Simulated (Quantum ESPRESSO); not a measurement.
# MnN: parallel and opposed starts, part 3 of 3

Wanted: the moments of MnN and the energy of each order that was tried.

Quantum ESPRESSO 7.5; PBEsol with U = 3.2 eV on Mn d (ortho-atomic projectors); plane waves with PseudoDojo 0.4.1 SR PBEsol standard potentials, no spin-orbit coupling.

So far: The structure; Start 1: ferro ++; Start 2: antiferro +−; Run 3 (antiferro q=(0,1/2,0) +−−+); Start 4: antiferro q=(0,1/2,1/2) +−+−.

**6. Run 5, typed as no spin polarisation**

pw.py

```python
from ase import Atoms
from ase.calculators.espresso import Espresso, EspressoProfile

atoms = Atoms(['Mn', 'Mn', 'N', 'N'],
    cell=[[2.9507625, 0.0, 0.0],
         [-1.47538125, 2.55543528, 0.0],
         [0.0, 0.0, 5.279154]],
    scaled_positions=[[0.66666667, 0.33333333, 0.987772],
         [0.33333333, 0.66666667, 0.487772],
         [0.66666667, 0.33333333, 0.634228],
         [0.33333333, 0.66666667, 0.134228]],
    pbc=True)
input_data = {
    'control': {'calculation': 'scf', 'prefix': 'pwscf', 'outdir': './tmp', 'disk_io': 'nowf'},
    'system': {'ecutwfc': 58.0, 'nbnd': 28, 'occupations': 'smearing', 'smearing': 'fd', 'degauss': 0.00734986},
    'electrons': {'conv_thr': 8e-09, 'electron_maxstep': 150, 'mixing_beta': 0.3},
}
atoms.calc = Espresso(
    profile=EspressoProfile(command='mpirun -n 2 pw.x -nk 2', pseudo_dir='pseudo'),
    pseudopotentials={'N': 'N.upf', 'Mn': 'Mn.upf'},
    input_data=input_data,
    kpts=(8, 8, 4),
    koffset=(0, 0, 0),
    additional_cards=['HUBBARD {ortho-atomic}', 'U Mn-3d 3.2000'])
energy = atoms.get_potential_energy(force_consistent=True)
print(f'free energy: {energy:.6f} eV')
```

Command:

```sh
$ OMP_NUM_THREADS=1 python3 pw.py > pw.log
```

Log:

```text
     [... lines left out ...]
AssertionError: ((2, 0), 30)
(pw.x finished, but the reader of ASE stopped at the Hubbard occupations in its output; the numbers below come from pw.x itself.)
--- espresso.pwo ---
Program PWSCF v.7.5 starts
     [... lines left out ...]
     number of atoms/cell      =            4
     [... lines left out ...]
     number of electrons       =        40.00
     number of Kohn-Sham states=           28
     kinetic-energy cutoff     =      58.0000  Ry
     charge density cutoff     =     232.0000  Ry
     scf convergence threshold =      8.0E-09
     [... lines left out ...]
     12 Sym. Ops. (no inversion) found ( 6 have fractional translation)
     [... lines left out ...]
     number of k points=    30  Fermi-Dirac smearing, width (Ry)=  0.0073
     [... lines left out ...]
     iteration # 13     ecut=    58.00 Ry     beta= 0.30
     [... lines left out ...]
     Tr[ns(  1)] =   5.71457
     [... lines left out ...]
     Tr[ns(  2)] =   5.71457
     [... lines left out ...]
     the Fermi energy is    14.0215 ev
!    total energy              =    -475.65437167 Ry
     estimated scf accuracy    <          5.6E-09 Ry
     smearing contrib. (-TS)   =      -0.00797495 Ry
     [... lines left out ...]
     convergence has been achieved in  13 iterations
```

Elapsed: 17 s, on 2 MPI ranks of Arm Neoverse V1, shared host; peak memory 0.23 GiB; 34 s of CPU time.

Numbers from this step:

```
smearing term TS : 0.1085 eV
final state      : non-magnetic (no spin polarisation)
```

**7. An input with a fault**

One input was spoiled on purpose, to see how the program answers.

pw.in

```
&CONTROL
  calculation = 'scf'
  prefix = 'pwscf'
  outdir = './tmp'
  pseudo_dir = './pseudo'
  disk_io = 'nowf'
/
&SYSTEM
  ibrav = 0
  nat = 4
  ntyp = 2
  ecutwfc = 58
  nbnd = 33
  occupations = 'smearing'
  smearing = 'fd'
  degauss = 0.00734986
  nspin = 2
  lspinorb = .true.
  starting_magnetization(1) = 0.3
  starting_magnetization(2) = 0
/
&ELECTRONS
  conv_thr = 8d-09
  electron_maxstep = 75
  mixing_beta = 0.3
/
ATOMIC_SPECIES
Mn     54.9380 Mn.upf
N      14.0070 N.upf
CELL_PARAMETERS angstrom
   2.9507624969    0.0000000000    0.0000000000
  -1.4753812484    2.5554352828    0.0000000000
   0.0000000000    0.0000000000    5.2791540000
ATOMIC_POSITIONS crystal
Mn      0.6666666700    0.3333333300    0.9877720000
Mn      0.3333333300    0.6666666700    0.4877720000
N       0.6666666700    0.3333333300    0.6342280000
N       0.3333333300    0.6666666700    0.1342280000
K_POINTS automatic
8 8 4 0 0 0
HUBBARD {ortho-atomic}
U Mn-3d 3.2000
```

Command:

```sh
$ OMP_NUM_THREADS=1 mpirun -n 2 pw.x -nk 2 -in pw.in > pw.out
```

Log:

```text
     [... lines left out ...]
Program PWSCF v.7.5 starts
     Error in routine setup (1):
     spin orbit requires a non collinear calculation
 %%%%%%%%%%%%%%%%%%%%%%%%%%%%%%%%%%%%%%%%%%%%%%%%%%%%%%%%%%%%%%%%%%%%%%%%%%%%%%
     stopping ...
```

It took 0.54 s on 2 MPI ranks; peak memory 0.05 GiB.

The program refused the input before any cycle.

The program's message: “setup (1): spin orbit requires a non collinear calculation”

The fault put into the input: spin-orbit coupling without noncolin.

**8. The states side by side**

An order is kept where moments of 0.15 μB or more survive with the typed signs; meshes match where a doubled cell samples the same k points as the first cell.

Orders:

```csv
start,final state,typed order kept,energy over the lowest (meV a seeded atom),largest site moment (μB),net moment (μB a cell of the first run),mesh matched,CPU time (s)
ferro ++,ferromagnetic,yes,189.6,3.042,7.412,yes,87.52
antiferro +-,antiferromagnetic,yes,67.36,2.867,0,yes,84.69
"antiferro q=(0,1/2,0) +--+",antiferromagnetic,yes,51.57,2.708,0,yes,428.3
"antiferro q=(0,1/2,1/2) +-+-",antiferromagnetic,yes,0,2.764,0,no,775.6
no spin polarisation,non-magnetic,-,1196,0,0,yes,33.5
```

**9. Occupations of the corrected shells in the lowest state**

Occupations of the Hubbard shells:

```csv
block,type,shell,spin,electrons,occupation numbers
1,Mn,3d,up,4.373,0.769 0.810 0.855 0.968 0.971
1,Mn,3d,down,1.029,0.121 0.125 0.227 0.268 0.288
2,Mn1,3d,up,1.029,0.121 0.125 0.227 0.268 0.288
2,Mn1,3d,down,4.373,0.769 0.810 0.855 0.968 0.971
3,Mn,3d,up,4.382,0.788 0.807 0.851 0.965 0.971
3,Mn,3d,down,1.031,0.119 0.120 0.230 0.254 0.308
4,Mn1,3d,up,1.031,0.119 0.120 0.230 0.254 0.308
4,Mn1,3d,down,4.382,0.788 0.807 0.851 0.965 0.971
```

**10. Outcome**

| Property | Result |
| --- | --- |
| lowest state found | antiferromagnetic (from antiferro q=(0,1/2,1/2) +-+-) |
| largest site moment | 2.76 μB |
| next state with moments | antiferromagnetic, 51.6 meV a seeded atom higher |
| state without moments (under the same U) | 1196 meV a seeded atom higher |

**Reading.** Under a U the spinless run pays the Hubbard penalty of a partly filled shell, so its energy overstates what forming the moments gains. The k meshes of the cells are not all equivalent, which blurs small differences. Only these 5 starts were compared; other wavevectors, canted and longer-period orders were not. Energies are free energies at an electronic temperature of 1160 K, which lowers moments and differences where the moments are itinerant. The cutoff lies under the 96 Ry that these files are usually run at. In another run degenerate orbitals of a corrected shell are partly filled, so under the U its energy may be too high.

[Logs and program files are shortened in this print: banners, set-up blocks, solver, clock and traceback lines can be left out without a mark of their own.]

[Logs are printed without paths, hosts, clocks, repeated set-up lines and the standing remarks that a program may print on its own settings, such as how far it seeks lower states.]

[Hosts, paths, dates, database ids (printed as entryN), source tags and the programs' standing remarks are cut or masked in the printed files.]

[Where a cell is said to come from a database of computed structures, the database is the Materials Project.]
